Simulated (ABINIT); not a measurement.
**A GW run on SnS2 (Berndtite-2T) in ABINIT, with inputs changed**

Aim: change inputs of a GW run on SnS2 (Berndtite-2T) and see what moves.

Calculated with ABINIT 10.8.3; PBE and many-body steps on it, plane waves.

The database entry behind the starting cell differs from later determinations by our own check (c about 0.5 % short), so it need not match the best structure at ambient conditions.

**1. Starting point**

It takes space group P-3m1 (No. 164, trigonal). Conventional cell: a = 3.639 Å, b = 3.639 Å, c = 5.868 Å, α = 90.00°, β = 90.00°, γ = 120.00°. Nearest to Sn lie 6 S at 2.56 Å. S has 3 Sn at 2.56 Å nearest. Farther neighbours and most contacts between anions are not listed.

The cell and positions come from the Crystallography Open Database and are kept as given unless a step says otherwise.

**2. Screening, 3×3×4 mesh, 213 bands, screening to 190.5 eV**

This step: ABINIT 10.8.3; RPA screening on PBE, plane waves, norm-conserving pseudopotentials.

The RPA dielectric matrix is built and inverted for each q.

The input, run.abi:

```
acell 3*1.0 Angstrom
rprim 
  3.639000000016 -0.000000000004 0.000000000000
  -1.819500000005 3.151466444388 0.000000000000
  0.000000000000 0.000000000000 5.868000000000
ntypat 2
znucl 50 16
natom 3
typat 1 2 2
xred 
  0.000000000000 0.000000000000 0.000000000000
  0.333333333333 0.666666666667 0.250000000000
  0.666666666667 0.333333333333 0.750000000000
pp_dirpath "pseudos"
pseudos "Sn.upf, S.upf"
ecut 32
ngkpt 3 3 4
nshiftk 1
shiftk 0 0 0
kptopt 1
chksymbreak 0
istwfk *1
occopt 1
irdwfk 1
optdriver 3
nband 213
ecuteps 7
inclvkb 2
awtr 1
symchi 1
indata_prefix "in"
outdata_prefix "out"
tmpdata_prefix "tmp"
```

Command:

```bash
$ OMP_NUM_THREADS=1 mpirun -n 8 abinit run.abi > log
```

The log of the run:

```text
.Version 10.8.3 of ABINIT. v10.8.2 released Aug 2026.

 Symmetries : space group P-3 m 1 (#164); Bravais hP (primitive hexag.)
[... echo of the input left out ...]
== DATASET  1 ==================================================================
-   mpi_nproc: 8, omp_nthreads: 1 (-1 if OMP is not activated)

--- !DatasetInfo
iteration_state: {dtset: 1, }
dimensions: {natom: 3, nkpt: 10, mband: 213, nsppol: 1, nspinor: 1, nspden: 1, mpw: 3959, }
cutoff_energies: {ecut:  32.0, pawecutdg:  -1.0, }
electrons: {nelect:   2.60000000E+01, charge:   0.00000000E+00, occopt:   1.00000000E+00, tsmear:   1.00000000E-02, }

 SCREENING: Calculation of the susceptibility and dielectric matrices

 Based on a program developped by R.W. Godby, V. Olevano, G. Onida, and L. Reining.
 Incorporated in ABINIT by V. Olevano, G.-M. Rignanese, and M. Torrent.
.Using double precision arithmetic ; gwpc =  8

[... cell and pseudopotentials left out ...]
--------------------------------------------------------------------------------

 ==== K-mesh for the wavefunctions ====
 Number of points in the irreducible wedge :    10
[... list of points left out ...]
 Together with 12 symmetry operations and time-reversal symmetry
 yields    36 points in the full Brillouin Zone.

 ==== Q-mesh for the screening function ====
 Number of points in the irreducible wedge :    10
[... list of points left out ...]
 Together with 12 symmetry operations and time-reversal symmetry
 yields    36 points in the full Brillouin Zone.

 setmesh: FFT mesh size selected  =    24x   24x   45
          total number of points  =        25920

 vcoul_init : cutoff-mode = AUXILIARY_FUNCTION
 q-points for optical limit:   1
     1)      0.000010    0.000020    0.000030

- screening: taking advantage of time-reversal symmetry
- Maximum band index for partially occupied states nbvw = 13
- Remaining bands to be divided among processors   nbcw = 200
- Number of bands treated by each node ~25

 Number of electrons calculated from density =   26.0000; Expected =   26.0000
 average of density, n =  0.057252
 r_s =    1.6096
 omega_plasma =   23.0808 [eV]

 calculating chi0 at frequencies [eV] :
  1    0.000000E+00    0.000000E+00
  2    0.000000E+00    2.308084E+01

--------------------------------------------------------------------------------
  q-point number  1        q = ( 0.000000, 0.000000, 0.000000) [r.l.u.]
--------------------------------------------------------------------------------
[... chi0 elements left out ...]
 For q-point:  0.000010 0.000020 0.000030
  dielectric constant =  10.8647
  dielectric constant without local fields =  12.6455

  Average fulfillment of the sum rule on Im[epsilon] for q-point    1 :    101.92  [%]
[... wings left out ...]
  q-point number  2        q = ( 0.333333, 0.000000, 0.000000) [r.l.u.]
--------------------------------------------------------------------------------
[... chi0 elements left out ...]
  Average fulfillment of the sum rule on Im[epsilon] for q-point    2 :    109.10  [%]

 [... 8 further q-points ...]
```

Wall time 41 s (8 MPI ranks of Intel Xeon 6975P-C (Granite Rapids), shared host); peak memory 2.1 GiB; 5.4 min of CPU time.

This step gave:

```yaml
eps_infinity_with_local_fields_on_this_mesh_along_the_program_s_q_direction: 10.86
the_same_without_local_fields: 12.65
plasma_frequency: 23.08 eV
plane_waves_in_the_screening_matrix: 391
```

Local fields lower ε∞ by 14 %. On a Γ-centred mesh this coarse the value itself is usually too large, while a short band sum pulls it down.

**3. Base**

The self-energy is evaluated for the states that the input lists, and the levels follow from it, in one-shot runs by the linearised quasiparticle equation.

This step: G0W0 on PBE, plane waves, norm-conserving pseudopotentials.

run.abi, as its differences from that of step 2:

```diff
@@ -24,8 +24,17 @@
 irdwfk 1
-optdriver 3
+optdriver 4
 nband 213
+gwcalctyp 0
+ecutsigx 32
+symsigma 1
+nkptgw 2
+kptgw 
+  0.0000000000 0.0000000000 0.0000000000
+  -0.3333333333 0.0000000000 0.2500000000
+bdgw 
+  11 15
+  12 15
 ecuteps 7
-inclvkb 2
-awtr 1
-symchi 1
+irdscr 1
+ppmodel 1
 indata_prefix "in"
```

The log of the run:

```text
.Version 10.8.3 of ABINIT. v10.8.2 released Aug 2026.

 Symmetries : space group P-3 m 1 (#164); Bravais hP (primitive hexag.)
[... echo of the input left out ...]
== DATASET  1 ==================================================================
-   mpi_nproc: 8, omp_nthreads: 1 (-1 if OMP is not activated)

--- !DatasetInfo
iteration_state: {dtset: 1, }
dimensions: {natom: 3, nkpt: 10, mband: 213, nsppol: 1, nspinor: 1, nspden: 1, mpw: 3959, }
cutoff_energies: {ecut:  32.0, pawecutdg:  -1.0, }
electrons: {nelect:   2.60000000E+01, charge:   0.00000000E+00, occopt:   1.00000000E+00, tsmear:   1.00000000E-02, }

 SIGMA: Calculation of the GW corrections

 Based on a program developped by R.W. Godby, V. Olevano, G. Onida, and L. Reining.
 Incorporated in ABINIT by V. Olevano, G.-M. Rignanese, and M. Torrent.
.Using double precision arithmetic ; gwpc =  8

[... cell and pseudopotentials left out ...]
--------------------------------------------------------------------------------

 ==== K-mesh for the wavefunctions ====
 Number of points in the irreducible wedge :    10
[... list of points left out ...]
 Together with 12 symmetry operations and time-reversal symmetry
 yields    36 points in the full Brillouin Zone.

 ==== Q-mesh for screening function ====
 Number of points in the irreducible wedge :    10
[... list of points left out ...]
 Together with 12 symmetry operations and time-reversal symmetry
 yields    36 points in the full Brillouin Zone.

 vcoul_init : cutoff-mode = AUXILIARY_FUNCTION
 q-points for optical limit:   1
     1)      0.000010    0.000020    0.000030
 setmesh: FFT mesh size selected  =    32x   32x   60
          total number of points  =        61440

 Number of electrons calculated from density =   26.0000; Expected =   26.0000
 average of density, n =  0.057252
 r_s =    1.6096
 omega_plasma =   23.0808 [eV]

 === KS Band Gaps ===
  >>>> For spin  1
   Minimum direct gap =   1.9522 [eV], located at k-point      :   0.0000  0.0000  0.0000
   Fundamental gap    =   1.7195 [eV], Top of valence bands at :   0.0000  0.0000  0.0000
                                       Bottom of conduction at :  -0.3333  0.0000  0.2500
 SIGMA fundamental parameters:
 PLASMON POLE MODEL  1
 number of plane-waves for SigmaX                 3959
 number of plane-waves for SigmaC and W            391
 number of plane-waves for wavefunctions          3959
 number of bands                                   213
 number of independent spin polarizations            1
 number of spinorial components                      1
 number of k-points in IBZ                          10
 number of q-points in IBZ                          10
 number of symmetry operations                      12
 number of k-points in BZ                           36
 number of q-points in BZ                           36
 number of frequencies for dSigma/dE                 9
 frequency step for dSigma/dE [eV]                0.25
 number of omega for Sigma on real axis              0
 max omega for Sigma on real axis  [eV]           0.00
 zcut for avoiding poles [eV]                     0.10

 EPSILON^-1 parameters (SCR file):
 dimension of the eps^-1 matrix on file            391
 dimension of the eps^-1 matrix used               391
 number of plane-waves for wavefunctions          3959
 number of bands                                   213
 number of q-points in IBZ                          10
 number of frequencies                               2
 number of real frequencies                          1
 number of imag frequencies                          1

 matrix elements of self-energy operator (all in [eV])

 Perturbative Calculation

--- !SelfEnergy_ee
iteration_state: {dtset: 1, }
kpoint     : [   0.000,    0.000,    0.000, ]
spin       : 1
KS_gap     :    1.952
QP_gap     :    2.803
Delta_QP_KS:    0.851
data: !SigmaeeData |
     Band     E0 <VxcDFT>   SigX SigC(E0)      Z dSigC/dE  Sig(E)    E-E0       E
       11   3.379 -13.526 -15.810   1.731   0.772  -0.295 -13.953  -0.427   2.952
       12   3.379 -13.526 -15.810   1.731   0.772  -0.295 -13.953  -0.427   2.952
       13   3.772 -13.461 -15.650   1.439   0.778  -0.286 -14.045  -0.584   3.188
       14   5.724 -12.663  -8.908  -3.421   0.799  -0.251 -12.396   0.267   5.991
       15   7.427 -10.581  -6.348  -3.995   0.808  -0.237 -10.389   0.192   7.619

--- !SelfEnergy_ee
iteration_state: {dtset: 1, }
kpoint     : [  -0.333,    0.000,    0.250, ]
spin       : 1
KS_gap     :    2.143
QP_gap     :    2.900
Delta_QP_KS:    0.757
data: !SigmaeeData |
     Band     E0 <VxcDFT>   SigX SigC(E0)      Z dSigC/dE  Sig(E)    E-E0       E
       12   2.933 -12.888 -15.489   1.796   0.777  -0.288 -13.513  -0.625   2.308
       13   3.349 -13.386 -15.685   1.688   0.773  -0.293 -13.859  -0.472   2.876
       14   5.492 -12.269  -8.680  -3.232   0.799  -0.252 -11.985   0.285   5.776
       15   8.679 -10.888  -6.464  -4.116   0.804  -0.244 -10.641   0.248   8.927

== END DATASET(S) ==============================================================
================================================================================

 -outvars: echo values of variables after computation  --------
           etotal      0.0000000000E+00
            nband         213
             nkpt          10
          spgroup         164
 [... the other variables as echoed above ...]

 Calculation completed.
```

The job ended after 21 s (8 MPI ranks; peak memory 2.4 GiB; 2.8 min of CPU time).

Numbers from this step:

| Item | Value |
| --- | --- |
| G0W0 gap on the points computed | 2.588 eV |
| starting gap on the mesh | 1.719 eV |
| k of the valence top | 0, 0, 0 |
| k of the conduction bottom | -0.3333, 0, 0.25 |
| Z at the valence top | 0.778 |
| Z at the conduction bottom | 0.799 |
| least direct G0W0 gap on the computed points | 2.803 eV |

The gap on the mesh goes from 1.72 eV to 2.59 eV, a correction of +0.87 eV.

**4. Coulomb singularity**

run.abi, as its differences from that of step 3:

```diff
@@ -39,2 +39,3 @@
 ppmodel 1
+gw_icutcoul 7
 indata_prefix "in"
```

The log of the run:

```text
.Version 10.8.3 of ABINIT. v10.8.2 released Aug 2026.

 Symmetries : space group P-3 m 1 (#164); Bravais hP (primitive hexag.)
[... echo of the input left out ...]
== DATASET  1 ==================================================================
-   mpi_nproc: 8, omp_nthreads: 1 (-1 if OMP is not activated)

--- !DatasetInfo
iteration_state: {dtset: 1, }
dimensions: {natom: 3, nkpt: 10, mband: 213, nsppol: 1, nspinor: 1, nspden: 1, mpw: 3959, }
cutoff_energies: {ecut:  32.0, pawecutdg:  -1.0, }
electrons: {nelect:   2.60000000E+01, charge:   0.00000000E+00, occopt:   1.00000000E+00, tsmear:   1.00000000E-02, }

 SIGMA: Calculation of the GW corrections

 Based on a program developped by R.W. Godby, V. Olevano, G. Onida, and L. Reining.
 Incorporated in ABINIT by V. Olevano, G.-M. Rignanese, and M. Torrent.
.Using double precision arithmetic ; gwpc =  8

[... cell and pseudopotentials left out ...]
--------------------------------------------------------------------------------

 ==== K-mesh for the wavefunctions ====
 Number of points in the irreducible wedge :    10
[... list of points left out ...]
 Together with 12 symmetry operations and time-reversal symmetry
 yields    36 points in the full Brillouin Zone.

 ==== Q-mesh for screening function ====
 Number of points in the irreducible wedge :    10
[... list of points left out ...]
 Together with 12 symmetry operations and time-reversal symmetry
 yields    36 points in the full Brillouin Zone.

 vcoul_init : cutoff-mode = AUX_GB
 q-points for optical limit:   1
     1)      0.000010    0.000020    0.000030
 setmesh: FFT mesh size selected  =    32x   32x   60
          total number of points  =        61440

 Number of electrons calculated from density =   26.0000; Expected =   26.0000
[...]
number of omega for Sigma on real axis              0
 max omega for Sigma on real axis  [eV]           0.00
 zcut for avoiding poles [eV]                     0.10

 EPSILON^-1 parameters (SCR file):
 dimension of the eps^-1 matrix on file            391
 dimension of the eps^-1 matrix used               391
 number of plane-waves for wavefunctions          3959
 number of bands                                   213
 number of q-points in IBZ                          10
 number of frequencies                               2
 number of real frequencies                          1
 number of imag frequencies                          1

 matrix elements of self-energy operator (all in [eV])

 Perturbative Calculation

--- !SelfEnergy_ee
iteration_state: {dtset: 1, }
kpoint     : [   0.000,    0.000,    0.000, ]
spin       : 1
KS_gap     :    1.952
QP_gap     :    2.823
Delta_QP_KS:    0.871
data: !SigmaeeData |
     Band     E0 <VxcDFT>   SigX SigC(E0)      Z dSigC/dE  Sig(E)    E-E0       E
       11   3.379 -13.526 -16.243   1.928   0.766  -0.306 -14.131  -0.605   2.774
       12   3.379 -13.526 -16.243   1.928   0.766  -0.306 -14.131  -0.605   2.774
       13   3.772 -13.461 -16.083   1.635   0.772  -0.296 -14.223  -0.762   3.010
[...]
--- !SelfEnergy_ee
iteration_state: {dtset: 1, }
kpoint     : [  -0.333,    0.000,    0.250, ]
spin       : 1
KS_gap     :    2.143
QP_gap     :    2.920
Delta_QP_KS:    0.777
data: !SigmaeeData |
     Band     E0 <VxcDFT>   SigX SigC(E0)      Z dSigC/dE  Sig(E)    E-E0       E
[...]
14   5.492 -12.269  -8.680  -3.429   0.792  -0.262 -12.143   0.127   5.618
       15   8.679 -10.888  -6.464  -4.312   0.797  -0.255 -10.799   0.089   8.768

== END DATASET(S) ==============================================================
================================================================================

 -outvars: echo values of variables after computation  --------
           etotal      0.0000000000E+00
            nband         213
             nkpt          10
          spgroup         164
 [... the other variables as echoed above ...]

 Calculation completed.
```

It took 25 s on 8 MPI ranks; peak memory 2.4 GiB; 3.3 min of CPU time.

This step gave:

* G0W0 gap on the points computed: 2.608 eV
* starting gap on the mesh: 1.719 eV
* k of the valence top: 0, 0, 0
* k of the conduction bottom: -0.3333, 0, 0.25
* Z at the valence top: 0.772
* Z at the conduction bottom: 0.792
* least direct G0W0 gap on the computed points: 2.823 eV

Against G0W0 in ABINIT (3×3×4 mesh, 213 bands, screening to 190.5 eV, Godby-Needs plasmon pole), the gap moves by +0.020 eV.

**5. The runs together**

Times are wall times on 8 MPI ranks of Intel Xeon 6975P-C (Granite Rapids), shared host, good to a factor of about two. A run's time includes the screening step that it read.

```csv
run,mesh,bands,screening cutoff (eV),DFT gap (eV),gap on the mesh (eV),direct (eV),ε∞ used,time
base,3×3×4,213,190.5,1.719,2.588,2.803,10.86,62 s
Coulomb singularity,3×3×4,213,190.5,1.719,2.608,2.823,10.86,66 s
```

**6. Outcome**

* base: 2.588 eV
* Coulomb singularity: 2.608 eV
* known limits: not at the basis limit; exchange with frozen shells missing; no spin-orbit coupling; coarse k mesh

**Reading.** Coulomb singularity: +0.020 eV against base (keys changed: gw_icutcoul). Bands and cutoff are finite, so the gap is not at the basis limit. The miss can reach some tenths of an eV and take either sign; the mesh is an error of its own. In the G0W0 runs levels were corrected at 2 k points alone, so a gap called «on the mesh» is the least over those, and an edge elsewhere would be missed. The 3×3×4 mesh is coarse for this cell, which bears on the long-range parts of exchange and screening. The norm-conserving file of at least one element keeps a d shell over frozen s and p shells of the same row. Exchange with those shells is missing from the self-energy, an error of 0.3 to 0.9 eV in cases checked, whose sign depends on which edge lies on those atoms. The many-body steps are scalar-relativistic: spin-orbit coupling is not in them.

[Paths, hosts, dates, memory and timing lines, banners, echoed tables and standing remarks are left out of the program output.]

[Logs are printed without paths, hosts, clocks, repeated set-up lines and the standing remarks that a program may print on its own settings, such as how far it seeks lower states.]

[Runs of the session that timed out or met a known fault of the program may be left out.]

[Hosts, paths, dates, database ids (printed as entryN), source tags and the programs' standing remarks are cut or masked in the printed files.]

[G0W0 gaps are taken among the corrected bands and points alone; a level outside them can change the order at an edge.]

[Where the unnamed code stands beside ABINIT at settings called matched, ABINIT's density can come from a denser mesh and the files from another edition; pairs whose starting gaps differed by over 0.03 eV were left out, so agreement reads better than it is.]
